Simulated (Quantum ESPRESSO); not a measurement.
# Monolayer H-WTe2: surface electronic structure, part 4 of 10

Aim: the bands that angle-resolved photoemission would see on monolayer H-WTe2, and the vacuum level. Spin–orbit coupling is left out of the bands unless a step names it.

Quantum ESPRESSO 7.5; DFT, PBEsol, plane waves, ultrasoft GBRV pseudopotentials, scalar-relativistic.

So far, gap on the k-mesh (eV): step 2 (the crystal that the slab is cut from) 0.935.

### 6. Projected DOS and spectra

projwfc.x splits the states by atom and shell, which the spectra need, since each shell has its own cross section.

The input, projwfc.in:

```
&projwfc
  prefix = 'pes'
  outdir = './tmp'
  filpdos = 'pes'
  ngauss = 0
  degauss = 0.00882
  DeltaE = 0.05
  Emin = -28.27
  Emax = 13.73
/
```

Command:

```sh
OMP_NUM_THREADS=1 mpirun -n 4 projwfc.x -in projwfc.in > projwfc.out
```

Output:

```text
[banner, memory and clock lines left out]
Program PROJWFC v.7.5 starts

          URL

     ./tmp/pes.save/

     IMPORTANT: XC functional enforced from input :
     Exchange-correlation= PBESOL
                           (   1   4  10   8   0   0   0)
     Any further DFT definition will be discarded
     Please, verify this is what you really want

     negative rho (up, down):  6.808E-02 0.000E+00

     Gaussian broadening (read from input): ngauss,degauss=   0    0.008820

     Calling projwave ....
     one sub-group per band group will be used

     linear algebra parallelized on   4 procs

  Problem Sizes
  natomwfc =           21
  nx       =           11
  nbnd     =           21
  nkstot   =           19
  npwx     =         1398
  nkb      =           52

     Atomic states used for projection
     (read from pseudopotential files):

     state #   1: atom   1 (Te ), wfc  1 (l=0 m= 1)
     state #   2: atom   1 (Te ), wfc  2 (l=1 m= 1)
     state #   3: atom   1 (Te ), wfc  2 (l=1 m= 2)
     state #   4: atom   1 (Te ), wfc  2 (l=1 m= 3)
     state #   5: atom   2 (W  ), wfc  1 (l=0 m= 1)
     state #   6: atom   2 (W  ), wfc  2 (l=1 m= 1)
     state #   7: atom   2 (W  ), wfc  2 (l=1 m= 2)
     state #   8: atom   2 (W  ), wfc  2 (l=1 m= 3)
     state #   9: atom   2 (W  ), wfc  3 (l=2 m= 1)
     state #  10: atom   2 (W  ), wfc  3 (l=2 m= 2)
     state #  11: atom   2 (W  ), wfc  3 (l=2 m= 3)
     state #  12: atom   2 (W  ), wfc  3 (l=2 m= 4)
     state #  13: atom   2 (W  ), wfc  3 (l=2 m= 5)
     state #  14: atom   2 (W  ), wfc  4 (l=0 m= 1)
     state #  15: atom   2 (W  ), wfc  5 (l=1 m= 1)
     state #  16: atom   2 (W  ), wfc  5 (l=1 m= 2)
     state #  17: atom   2 (W  ), wfc  5 (l=1 m= 3)
     state #  18: atom   3 (Te ), wfc  1 (l=0 m= 1)
     state #  19: atom   3 (Te ), wfc  2 (l=1 m= 1)
     state #  20: atom   3 (Te ), wfc  2 (l=1 m= 2)
     state #  21: atom   3 (Te ), wfc  2 (l=1 m= 3)

 k =   0.0000000000  0.0000000000  0.0000000000
==== e(   1) =   -72.70830 eV ====
     psi = 0.976*[#   5]+0.009*[#   2]+0.009*[#  19]+0.002*[#  14]+0.001*[#   1]
          +0.001*[#  18]
    |psi|^2 = 1.000
==== e(   2) =   -36.97134 eV ====
     psi = 0.984*[#   6]+0.004*[#  15]+0.004*[#   2]+0.004*[#  19]+0.002*[#   1]
          +0.002*[#  18]
    |psi|^2 = 1.000
==== e(   3) =   -36.84611 eV ====
     psi = 0.493*[#   7]+0.493*[#   8]+0.006*[#  16]+0.006*[#  17]
    |psi|^2 = 1.000
==== e(   4) =   -36.84611 eV ====
     psi = 0.493*[#   7]+0.493*[#   8]+0.006*[#  16]+0.006*[#  17]
    |psi|^2 = 1.000
==== e(   5) =   -12.23220 eV ====
     psi = 0.356*[#  14]+0.310*[#   1]+0.310*[#  18]+0.007*[#   5]+0.006*[#   2]
          +0.006*[#  19]+0.004*[#   9]
    |psi|^2 = 0.999
==== e(   6) =   -11.07676 eV ====
     psi = 0.467*[#  15]+0.262*[#   1]+0.262*[#  18]+0.009*[#   6]
    |psi|^2 = 0.999
==== e(   7) =    -4.75951 eV ====
     psi = 0.281*[#   2]+0.281*[#  19]+0.196*[#   9]+0.107*[#  14]+0.055*[#   1]
          +0.055*[#  18]+0.012*[#   5]
    |psi|^2 = 0.988
==== e(   8) =    -1.14731 eV ====
     psi = 0.494*[#   2]+0.494*[#  19]+0.007*[#   6]
    |psi|^2 = 0.996
==== e(   9) =    -0.53261 eV ====
     psi = 0.389*[#  12]+0.389*[#  13]+0.053*[#   3]+0.053*[#   4]+0.053*[#  20]
          +0.053*[#  21]+0.001*[#  16]+0.001*[#  17]
    |psi|^2 = 0.993
==== e(  10) =    -0.53261 eV ====
     psi = 0.389*[#  12]+0.389*[#  13]+0.053*[#   3]+0.053*[#   4]+0.053*[#  20]
          +0.053*[#  21]+0.001*[#  16]+0.001*[#  17]
    |psi|^2 = 0.993
==== e(  11) =     0.40638 eV ====
     psi = 0.726*[#   9]+0.115*[#   2]+0.115*[#  19]+0.007*[#   1]+0.007*[#  18]
          +0.001*[#   5]+0.001*[#  14]
    |psi|^2 = 0.972
==== e(  12) =     0.42777 eV ====
     psi = 0.376*[#  10]+0.376*[#  11]+0.060*[#   3]+0.060*[#   4]+0.060*[#  20]
          +0.060*[#  21]
    |psi|^2 = 0.991
==== e(  13) =     0.42777 eV ====
     psi = 0.376*[#  10]+0.376*[#  11]+0.060*[#   3]+0.060*[#   4]+0.060*[#  20]
          +0.060*[#  21]
    |psi|^2 = 0.991
==== e(  14) =     4.54776 eV ====
     psi = 0.186*[#   3]+0.186*[#   4]+0.186*[#  20]+0.186*[#  21]+0.114*[#  10]
          +0.114*[#  11]
    |psi|^2 = 0.972
==== e(  15) =     4.54776 eV ====
     psi = 0.186*[#   3]+0.186*[#   4]+0.186*[#  20]+0.186*[#  21]+0.114*[#  10]
          +0.114*[#  11]
    |psi|^2 = 0.972
==== e(  16) =     4.80097 eV ====
     psi = 0.186*[#   3]+0.186*[#   4]+0.186*[#  20]+0.186*[#  21]+0.104*[#  12]
          +0.104*[#  13]+0.018*[#  16]+0.018*[#  17]
    |psi|^2 = 0.990
[...]
psi = 0.186*[#   3]+0.186*[#   4]+0.186*[#  20]+0.186*[#  21]+0.104*[#  12]
          +0.104*[#  13]+0.018*[#  16]+0.018*[#  17]
[...]
psi = 0.088*[#  14]+0.025*[#   9]+0.023*[#   1]+0.023*[#  18]+0.016*[#   2]
          +0.016*[#  19]
[...]
psi = 0.036*[#  15]+0.014*[#   1]+0.014*[#  18]
[...]
psi = 0.143*[#  14]+0.035*[#   1]+0.035*[#  18]+0.025*[#   2]+0.025*[#  19]
          +0.021*[#   9]+0.001*[#   5]
[...]
psi = 0.238*[#  14]+0.051*[#   1]+0.051*[#  18]+0.030*[#   2]+0.030*[#  19]
          +0.001*[#   5]
[...]
k =   0.0000000000  0.0962250450  0.0000000000
[...]
+0.002*[#  18]
[...]
psi = 0.493*[#   7]+0.493*[#   8]+0.006*[#  16]+0.006*[#  17]
[...]
+0.008*[#   5]+0.006*[#   2]+0.006*[#  19]+0.005*[#   9]+0.003*[#   3]
          +0.003*[#   4]+0.003*[#  20]+0.003*[#  21]
[...]
+0.003*[#  11]+0.001*[#   3]+0.001*[#   4]+0.001*[#  20]+0.001*[#  21]

[...]
+0.054*[#  18]+0.011*[#   5]+0.003*[#  16]+0.003*[#  17]
[...]
+0.006*[#   4]+0.006*[#  20]+0.006*[#  21]+0.005*[#   6]
[...]
+0.061*[#  21]+0.013*[#  14]+0.007*[#   1]+0.007*[#  18]+0.006*[#   9]
          +0.003*[#  16]+0.003*[#  17]
[...]
+0.057*[#  21]+0.004*[#  16]+0.004*[#  17]
[...]
+0.067*[#  21]
[...]
+0.073*[#  21]+0.061*[#   2]+0.061*[#  19]+0.009*[#  15]+0.002*[#   1]
          +0.002*[#  18]+0.002*[#   6]
[...]
+0.006*[#   1]+0.006*[#  18]+0.005*[#  16]+0.005*[#  17]
[...]
+0.119*[#  13]+0.043*[#  14]+0.024*[#   1]+0.024*[#  18]+0.015*[#   2]
          +0.015*[#  19]+0.005*[#  16]+0.005*[#  17]+0.001*[#   9]
[...]
+0.149*[#  21]+0.028*[#   1]+0.028*[#  18]+0.014*[#  15]+0.003*[#   2]
          +0.003*[#  19]
[...]
+0.002*[#   3]+0.002*[#   4]+0.002*[#  20]+0.002*[#  21]
[...]
+0.007*[#  20]+0.007*[#  21]+0.001*[#  12]+0.001*[#  13]
[...]
k =   0.0000000000  0.2886751350  0.0000000000
[...]
+0.002*[#   3]+0.002*[#   4]+0.002*[#  20]+0.002*[#  21]
[...]
psi = 0.492*[#   7]+0.492*[#   8]+0.006*[#  16]+0.006*[#  17]
[...]
+0.002*[#   7]+0.002*[#   8]
[...]
+0.002*[#   7]+0.002*[#   8]
[...]
+0.001*[#   7]+0.001*[#   8]
[...]
+0.001*[#  10]+0.001*[#  11]
[...]
+0.011*[#  21]+0.009*[#  14]+0.008*[#   1]+0.008*[#  18]
[...]
+0.097*[#  21]+0.026*[#  16]+0.026*[#  17]
[...]
+0.013*[#  18]+0.012*[#  14]+0.002*[#  16]+0.002*[#  17]
[...]
+0.134*[#  21]+0.011*[#  16]+0.011*[#  17]
[...]
+0.007*[#  21]+0.006*[#  12]+0.006*[#  13]
[...]
k =   0.0000000000  0.3849001800  0.0000000000
[...]
+0.001*[#   1]+0.001*[#   2]+0.001*[#  18]+0.001*[#  19]
[...]
+0.001*[#  17]+0.001*[#  14]
[...]
+0.001*[#   4]+0.001*[#  20]+0.001*[#  21]
[...]
+0.010*[#  20]+0.010*[#  21]+0.009*[#   1]+0.009*[#  18]
[...]
+0.141*[#  21]+0.039*[#  16]+0.039*[#  17]
[...]
+0.087*[#  21]+0.005*[#  16]+0.005*[#  17]
[...]
k =   0.0000000000  0.4811252250  0.0000000000
[...]
+0.004*[#  17]+0.001*[#   1]+0.001*[#  18]
[...]
k =   0.0000000000 -0.5773502700  0.0000000000
[...]
k =   0.0833333333  0.1443375674  0.0000000000
[...]
psi = 0.493*[#   7]+0.493*[#   8]+0.006*[#  16]+0.006*[#  17]
[...]
k =   0.0833333333  0.2405626124  0.0000000000
[...]
psi = 0.493*[#   7]+0.493*[#   8]+0.006*[#  16]+0.006*[#  17]
[...]
k =   0.0833333333  0.3367876574  0.0000000000
[...]
psi = 0.493*[#   7]+0.493*[#   8]+0.005*[#  16]+0.005*[#  17]
[...]
k =   0.0833333333  0.4330127024  0.0000000000
[...]
k =   0.0833333333  0.5292377474  0.0000000000
[...]
k =   0.1666666667  0.2886751347  0.0000000000
[...]
psi = 0.493*[#   7]+0.493*[#   8]+0.005*[#  16]+0.005*[#  17]
[...]
k =   0.1666666667  0.3849001797  0.0000000000
[...]
k =   0.1666666667  0.4811252247  0.0000000000
[...]
k =   0.1666666667  0.5773502697  0.0000000000
[...]
+0.026*[#  19]+0.007*[#  12]+0.007*[#  13]+0.005*[#  14]
[...]
k =   0.2500000000  0.4330127021  0.0000000000
[...]
+0.006*[#   3]+0.006*[#   4]+0.006*[#  20]+0.006*[#  21]
[...]
+0.001*[#   7]+0.001*[#   8]
[...]
+0.003*[#  18]+0.002*[#   6]
[...]
+0.030*[#  15]+0.003*[#   6]
[...]
+0.003*[#   2]+0.003*[#  19]+0.002*[#   1]+0.002*[#  18]
[...]
+0.006*[#  16]+0.006*[#  17]
[...]
+0.005*[#   4]+0.005*[#  19]+0.005*[#  20]+0.005*[#  21]
[...]
k =   0.2500000000  0.5292377471  0.0000000000
[...]
+0.003*[#  21]+0.001*[#  16]+0.001*[#  17]
[...]
+0.001*[#  18]+0.001*[#  16]+0.001*[#  17]
[...]
+0.001*[#   3]+0.001*[#   4]+0.001*[#  20]+0.001*[#  21]
[...]
+0.005*[#   2]+0.005*[#  19]
[...]
+0.004*[#  16]+0.004*[#  17]
[...]
+0.095*[#  21]+0.004*[#  15]+0.001*[#   1]+0.001*[#  18]
[...]
+0.005*[#  20]+0.005*[#  21]+0.004*[#   1]+0.004*[#  18]
[...]
+0.013*[#   2]+0.013*[#  19]+0.009*[#   5]
[...]
+0.040*[#  18]+0.005*[#   3]+0.005*[#   4]+0.005*[#  20]+0.005*[#  21]
[...]
+0.021*[#   3]+0.021*[#   4]+0.021*[#  20]+0.021*[#  21]+0.017*[#   2]
          +0.017*[#  19]+0.004*[#   1]+0.004*[#  18]+0.003*[#   9]+0.003*[#   5]

[...]
+0.005*[#   1]+0.004*[#   3]+0.004*[#   4]+0.005*[#  18]+0.004*[#  20]
[...]
+0.019*[#  19]+0.013*[#  14]+0.007*[#  12]+0.007*[#  13]+0.003*[#   9]
          +0.002*[#   3]+0.002*[#   4]+0.002*[#  20]+0.002*[#  21]
[...]
k =   0.3333333333  0.5773502694  0.0000000000
[...]
+0.002*[#  18]+0.001*[#  12]+0.001*[#  13]
[...]
+0.002*[#  21]
[...]
+0.032*[#  13]+0.004*[#   2]+0.004*[#  19]+0.003*[#   7]+0.003*[#   8]

[...]
psi = 0.414*[#   1]+0.414*[#  18]+0.086*[#  10]+0.086*[#  11]
[...]
+0.149*[#   9]+0.004*[#   5]
[...]
+0.150*[#  21]
[...]
+0.116*[#  17]+0.047*[#  12]+0.047*[#  13]+0.004*[#   7]+0.004*[#   8]

[...]
+0.006*[#   6]
[...]
+0.060*[#  18]+0.023*[#  16]+0.023*[#  17]+0.004*[#   7]+0.004*[#   8]

[...]
+0.040*[#  18]
[...]
+0.053*[#  21]+0.024*[#  16]+0.024*[#  17]
[...]
==== e(  14) =     2.55076 eV ====
     psi = 0.792*[#   9]+0.143*[#  14]+0.012*[#   3]+0.012*[#   4]+0.012*[#  20]
          +0.012*[#  21]
    |psi|^2 = 0.983
==== e(  15) =     3.02585 eV ====
     psi = 0.270*[#  10]+0.270*[#  11]+0.094*[#   3]+0.094*[#   4]+0.094*[#  20]
          +0.094*[#  21]
    |psi|^2 = 0.914
==== e(  16) =     4.22402 eV ====
     psi = 0.326*[#  12]+0.326*[#  13]+0.147*[#   2]+0.147*[#  19]+0.009*[#  16]
          +0.009*[#  17]+0.006*[#   1]+0.006*[#  18]
    |psi|^2 = 0.978
==== e(  17) =     5.26359 eV ====
     psi = 0.476*[#  14]+0.063*[#   3]+0.063*[#   4]+0.063*[#  20]+0.063*[#  21]
          +0.044*[#   9]+0.011*[#   5]
    |psi|^2 = 0.780
==== e(  18) =     6.00162 eV ====
     psi = 0.251*[#  10]+0.251*[#  11]+0.195*[#   2]+0.195*[#  19]+0.045*[#   1]
          +0.045*[#  18]
    |psi|^2 = 0.983
==== e(  19) =     6.26121 eV ====
     psi = 0.220*[#  16]+0.220*[#  17]+0.069*[#  12]+0.069*[#  13]+0.019*[#   3]
          +0.019*[#   4]+0.019*[#  20]+0.019*[#  21]
    |psi|^2 = 0.656
==== e(  20) =     8.21580 eV ====
     psi = 0.137*[#  15]+0.008*[#   3]+0.008*[#   4]+0.008*[#  20]+0.008*[#  21]
          +0.002*[#   6]
    |psi|^2 = 0.171
==== e(  21) =     9.60786 eV ====
     psi = 0.212*[#  16]+0.212*[#  17]+0.033*[#   1]+0.033*[#  18]+0.024*[#   2]
          +0.024*[#  19]+0.014*[#  12]+0.014*[#  13]
    |psi|^2 = 0.568

Lowdin Charges:

     Atom #   1: total charge =   5.3980, s =  1.5677,
     Atom #   1: total charge =   5.3980, p =  3.8303, pz=  1.4280, px=  1.2011, py=  1.2011,
     Atom #   1: total charge =   5.3980, d =  0.0000, dz2=  0.0000, dxz=  0.0000, dyz=  0.0000, dx2-y2=  0.0000, dxy=  0.0000,
     Atom #   2: total charge =  15.0856, s =  2.5222,
     Atom #   2: total charge =  15.0856, p =  7.4220, pz=  2.5136, px=  2.4542, py=  2.4542,
     Atom #   2: total charge =  15.0856, d =  5.1414, dz2=  1.0532, dxz=  1.0235, dyz=  1.0235, dx2-y2=  1.0206, dxy=  1.0206,
     Atom #   3: total charge =   5.3980, s =  1.5677,
     Atom #   3: total charge =   5.3980, p =  3.8303, pz=  1.4280, px=  1.2011, py=  1.2011,
     Atom #   3: total charge =   5.3980, d =  0.0000, dz2=  0.0000, dxz=  0.0000, dyz=  0.0000, dx2-y2=  0.0000, dxy=  0.0000,
     Spilling Parameter:   0.0046
```

Elapsed: 1.1 s, on 4 MPI ranks of Arm Neoverse V2, shared host.

This step gave:

| Quantity | Value |
| --- | --- |
| zero of energy | valence-band maximum |
| gap from the DOS mesh | 1.262 eV |
| share of occupied states in no projected shell | 0.0066 of the occupied states in the window |

The DOS has structure finer than the step of the table below, so its rows give means over 1 eV, whole bins alone (the curve runs from -15.2 to 5.72 eV). Peaks (eV: height): total -2.0: 4.14, -0.4: 3.81, 2.2: 5.65, 3.9: 4.28; Te 5p -5.0: 2.12, -3.8: 1.94, -2.0: 2.5, 3.8: 1.93; W 5d -0.8: 2.08, -0.4: 1.74, 1.6: 2.12, 2.2: 3.77; Te 5s -12.1: 0.9, -11.5: 1.21, -11.1: 2.17, -10.7: 2.32; W 6p -12.1: 0.521, -11.5: 0.459, -11.1: 0.579, -1.6: 0.280.

DOS against E, zero at the valence-band maximum; means over each step; values in states/eV/cell:

```
E (eV)    total   Te 5p     W 5d    Te 5s     W 6p     W 6s
   -14  0.00548  9.5e-5   2.6e-5  0.00333   1.6e-4  0.00186
   -13    0.450  0.0184  0.00513    0.251   0.0747    0.100
   -12     1.15  0.0424   0.0378    0.665    0.345   0.0625
   -11     2.27  0.0522    0.228     1.61    0.339   0.0377
   -10    0.124  7.9e-4   0.0199    0.100  0.00337   4.3e-5
    -9        0       0        0        0        0        0
    -8        0       0        0        0        0        0
    -7   7.1e-4  4.6e-4   7.6e-5   7.6e-6   6.2e-5   1.0e-4
    -6    0.856   0.526    0.126   0.0355   0.0510    0.113
    -5     2.05    1.28    0.468   0.0812    0.105    0.100
    -4     2.10    1.18    0.518    0.168    0.129   0.0845
    -3     2.36    1.32    0.800   0.0686    0.129   0.0256
    -2     2.92    1.62     1.04    0.102    0.124   0.0189
    -1     2.69    1.12     1.38   0.0390    0.105   0.0121
     0     1.02   0.424    0.511  0.00308   0.0467   0.0256
     1    0.600   0.194    0.353  0.00861  0.00533   0.0136
     2     3.80    1.06     2.38   0.0737   0.0453   0.0792
     3     1.83   0.727    0.737   0.0599   0.0451    0.119
     4     2.79    1.04    0.793   0.0674   0.0430    0.286
     5     1.77   0.182    0.120   0.0466   0.0855    0.236
```

This run's widths, added to any smearing of the DOS itself: Gaussian 0.1 eV, Lorentzian 0.1 eV plus 0.03 an eV of depth. Table of intensity by binding energy, zero at the valence-band maximum; values in % of the maximum within 13 eV:

```
binding energy (eV)  21.2 eV  40.8 eV  1486.7 eV  2984.3 eV  8047.8 eV
               -1.0     1.36     1.25       1.39       1.40       1.29
               -0.5     2.60     2.43       2.60       2.59       2.31
                0.0     17.6     17.4       16.8       16.5       13.8
                0.5     94.6     90.3       91.2       90.1       76.6
                1.0     78.3     73.5       76.5       75.7       65.5
                1.5     99.0     88.4       99.5       99.7       90.2
                2.0     87.2     73.9       90.8       91.9       86.7
                2.5     78.3     68.2       79.4       79.8       73.2
                3.0     61.5     52.5       62.8       63.2       58.5
                3.5     52.1     42.5       55.9       57.2       56.2
                4.0     53.8     42.5       61.8       64.3       67.6
                4.5     31.3     24.2       34.1       35.1       35.2
                5.0     55.7     42.8       60.6       62.3       62.5
                5.5     32.5     23.7       37.3       39.1       41.7
                6.0     16.9     11.8       19.7       20.7       22.5
                6.5     4.10     2.96       4.90       5.17       5.68
                7.0     1.59     1.26       2.09       2.22       2.55
                7.5     1.01    0.861       1.53       1.65       2.02
                8.0    0.767    0.706       1.40       1.54       2.02
                8.5    0.660    0.671       1.51       1.70       2.37
                9.0    0.661    0.758       1.95       2.22       3.27
                9.5    0.850     1.09       3.13       3.62       5.51
               10.0     1.80     2.49       7.50       8.73       13.5
               10.5     8.45     11.6       35.2       40.9       63.6
               11.0     10.3     15.5       52.6       61.7       97.5
               11.5        -     9.04       35.3       41.8       67.2
               12.0        -     5.12       23.7       28.4       46.5
               12.5        -     2.64       13.6       16.3       27.0
               13.0        -     1.65       9.58       11.6       19.5
               13.5        -    0.831       4.77       5.77       9.69
               14.0        -    0.402       1.77       2.12       3.45
               14.5        -    0.272       1.04       1.23       1.96
               15.0        -    0.207      0.721      0.847       1.33
```

[end of part 4 of 10]

[Logs are printed without paths, hosts, clocks, repeated set-up lines and the standing remarks that a program may print on its own settings, such as how far it seeks lower states.]

[Hosts, paths, dates, database ids (printed as entryN), source tags and the programs' standing remarks are cut or masked in the printed files.]

[Maps of the electrostatic potential energy from the unnamed code leave out the sawtooth potential of an applied field or a dipole correction, so their vacuum need not be flat; work functions include it.]
